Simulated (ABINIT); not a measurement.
# CsPbCl3 (Pm-3m): G0W0 with and without spin-orbit coupling, part 2 of 2

Aim: spinor G0W0 for CsPbCl3 (Pm-3m) beside the scalar-relativistic result.

ABINIT 10.8.3; PBE and many-body steps on it, plane waves. Known limits of the many-body steps: not at the basis limit; screening head approximate; no spin-orbit coupling in some runs; coarse k mesh.

So far. Step 4 (Scalar-relativistic): The gap on the mesh goes from 1.93 eV to 3.18 eV, a correction of +1.25 eV. Step 5 (Empty states on the mesh, 2×2×2 mesh, 404 bands): On this mesh the gap is 0.697 eV.

## 7. With spin-orbit coupling

This step: G0W0 on PBE with spin-orbit coupling, plane waves, norm-conserving pseudopotentials.

The input, run.abi:

```
acell 3*1.0 Angstrom
rprim 
  5.605000000000 0.000000000000 0.000000000000
  0.000000000000 5.605000000000 0.000000000000
  0.000000000000 0.000000000000 5.605000000000
ntypat 3
znucl 55 82 17
natom 5
typat 1 2 3 3 3
xred 
  0.000000000000 0.000000000000 0.000000000000
  0.500000000000 0.500000000000 0.500000000000
  0.500000000000 0.500000000000 0.000000000000
  0.000000000000 0.500000000000 0.500000000000
  0.500000000000 0.000000000000 0.500000000000
pp_dirpath "pseudos"
pseudos "Cs.upf, Pb.upf, Cl.upf"
ecut 32
nspinor 2
ngkpt 2 2 2
nshiftk 1
shiftk 0 0 0
kptopt 1
chksymbreak 0
istwfk *1
occopt 1
irdwfk 1
optdriver 4
nband 368
gwcalctyp 0
ecutsigx 32
symsigma 0
nkptgw 2
kptgw 
  0.5000000000 0.5000000000 0.5000000000
  0.0000000000 0.0000000000 0.0000000000
bdgw 
  47 58
  49 58
ecuteps 4.4
irdscr 1
ppmodel 1
indata_prefix "in"
outdata_prefix "out"
tmpdata_prefix "tmp"
```

On the command line:

```console
$ OMP_NUM_THREADS=1 mpirun -n 4 abinit run.abi > log
```

Numbers of over 12 decimals in the logs are rounded to 6 here.

The program printed:

```text
.Version 10.8.3 of ABINIT. v10.8.2 released Aug 2026.

 Symmetries : space group Pm -3 m (#221); Bravais cP (primitive cubic)
[... echo of the input left out ...]
== DATASET  1 ==================================================================
-   mpi_nproc: 4, omp_nthreads: 1 (-1 if OMP is not activated)

--- !DatasetInfo
iteration_state: {dtset: 1, }
dimensions: {natom: 5, nkpt: 4, mband: 368, nsppol: 1, nspinor: 2, nspden: 1, mpw: 10280, }
cutoff_energies: {ecut:  32.0, pawecutdg:  -1.0, }
electrons: {nelect:   5.20000000E+01, charge:   0.00000000E+00, occopt:   1.00000000E+00, tsmear:   1.00000000E-02, }

 SIGMA: Calculation of the GW corrections

 Based on a program developped by R.W. Godby, V. Olevano, G. Onida, and L. Reining.
 Incorporated in ABINIT by V. Olevano, G.-M. Rignanese, and M. Torrent.
.Using double precision arithmetic ; gwpc =  8

[... cell and pseudopotentials left out ...]
--------------------------------------------------------------------------------

 ==== K-mesh for the wavefunctions ====
 Number of points in the irreducible wedge :     4
[... list of points left out ...]
 Together with 48 symmetry operations and time-reversal symmetry
 yields     8 points in the full Brillouin Zone.

 ==== Q-mesh for screening function ====
 Number of points in the irreducible wedge :     4
[... list of points left out ...]
 Together with 48 symmetry operations and time-reversal symmetry
 yields     8 points in the full Brillouin Zone.

 vcoul_init : cutoff-mode = AUXILIARY_FUNCTION
 q-points for optical limit:   1
     1)      0.000010    0.000020    0.000030
 setmesh: FFT mesh size selected  =    54x   54x   54
          total number of points  =       157464

 Number of electrons calculated from density =   52.0000; Expected =   52.0000
[...]
number of omega for Sigma on real axis              0
 max omega for Sigma on real axis  [eV]           0.00
 zcut for avoiding poles [eV]                     0.10

 EPSILON^-1 parameters (SCR file):
 dimension of the eps^-1 matrix on file            515
 dimension of the eps^-1 matrix used               515
 number of plane-waves for wavefunctions         10251
 number of bands                                   368
 number of q-points in IBZ                           4
 number of frequencies                               2
 number of real frequencies                          1
 number of imag frequencies                          1

 matrix elements of self-energy operator (all in [eV])

 Perturbative Calculation

--- !SelfEnergy_ee
iteration_state: {dtset: 1, }
kpoint     : [   0.500,    0.500,    0.500, ]
spin       : 1
KS_gap     :    0.697
QP_gap     :    1.871
Delta_QP_KS:    1.174
data: !SigmaeeData |
     Band     E0 <VxcDFT>   SigX SigC(E0)      Z dSigC/dE  Sig(E)    E-E0       E
       47   0.580 -14.250 -18.492   3.224   0.765  -0.308 -15.028  -0.778  -0.198
       48   0.580 -14.250 -18.494   3.227   0.765  -0.308 -15.028  -0.777  -0.198
       49   0.580 -14.250 -18.491   3.224   0.765  -0.308 -15.028  -0.777  -0.197
[...]
--- !SelfEnergy_ee
iteration_state: {dtset: 1, }
kpoint     : [   0.000,    0.000,    0.000, ]
spin       : 1
KS_gap     :    5.840
QP_gap     :    6.783
Delta_QP_KS:    0.943
data: !SigmaeeData |
     Band     E0 <VxcDFT>   SigX SigC(E0)      Z dSigC/dE  Sig(E)    E-E0       E
[...]
57   7.062  -6.632  -2.875  -3.344   0.834  -0.199  -6.287   0.345   7.406
       58   7.062  -6.632  -2.875  -3.344   0.834  -0.199  -6.287   0.345   7.406

== END DATASET(S) ==============================================================
================================================================================

 -outvars: echo values of variables after computation  --------
           etotal      0.0000000000E+00
            nband         368
             nkpt           4
          spgroup         221
 [... the other variables as echoed above ...]

 Calculation completed.
```

It took 7.3 min on 4 MPI ranks of Arm Neoverse V1, shared host; peak memory 4.3 GiB.

This step gave:

```yaml
g0w0_gap_on_the_points_computed: 1.871 eV
starting_gap_on_the_mesh: 0.6966 eV
k_of_the_valence_top: 0.5, 0.5, 0.5
k_of_the_conduction_bottom: 0.5, 0.5, 0.5
z_at_the_valence_top: 0.784
z_at_the_conduction_bottom: 0.812
least_direct_g0w0_gap_on_the_computed_points: 1.871 eV
```

Against G0W0 in ABINIT (2×2×2 mesh, 184 bands, screening to 119.7 eV, Godby-Needs plasmon pole), the gap moves by −1.311 eV.

## 8. The runs together

Times are wall times on 4 MPI ranks of Arm Neoverse V1, shared host, good to a factor of about two. A run's time includes the screening step that it read.

```
                     run   mesh  bands  screening cutoff (eV)  DFT gap (eV)  gap on the mesh (eV)  direct (eV)  ε∞ used    time
     scalar-relativistic  2×2×2    184                  119.7         1.932                 3.182        3.182     7.40    67 s
with spin-orbit coupling  2×2×2    368                  119.7         0.697                 1.871        1.871    23.85  11 min
```

## 9. Results

| Property | Result |
| --- | --- |
| scalar-relativistic | 3.182 eV |
| with spin-orbit coupling | 1.871 eV |
| known limits | not at the basis limit; screening head approximate; no spin-orbit coupling in some runs; coarse k mesh |

With spin-orbit coupling: −1.311 eV against scalar-relativistic, −1.235 eV of it in the start. Bands and cutoff are finite, so the gap is not at the basis limit. The miss can reach some tenths of an eV and take either sign; the mesh is an error of its own. In the G0W0 runs levels were corrected at 2 k points alone, so a gap called «on the mesh» is the least over those, and an edge elsewhere would be missed. The 2×2×2 mesh is coarse for this cell, which bears on the long-range parts of exchange and screening. Where an edge is built on 6p states of lead, bismuth or thallium, scalar-relativistic gaps usually stand too wide, by a few tenths to over one eV. This is the ideal cubic cell; many perovskites, halides above all, are cubic only on average, and local tilts or off-centring can widen the gap. The long-wavelength limit of the screening leaves out the non-local commutator, which shifts ε∞.

[Paths, hosts, dates, memory and timing lines, banners, echoed tables and standing remarks are left out of the program output.]

[Logs are printed without paths, hosts, clocks, repeated set-up lines and the standing remarks that a program may print on its own settings, such as how far it seeks lower states.]

[Runs of the session that timed out or met a known fault of the program may be left out.]

[Hosts, paths, dates, database ids (printed as entryN), source tags and the programs' standing remarks are cut or masked in the printed files.]

[G0W0 gaps are taken among the corrected bands and points alone; a level outside them can change the order at an edge.]

[Where the unnamed code stands beside ABINIT at settings called matched, ABINIT's density can come from a denser mesh and the files from another edition; pairs whose starting gaps differed by over 0.03 eV were left out, so agreement reads better than it is.]
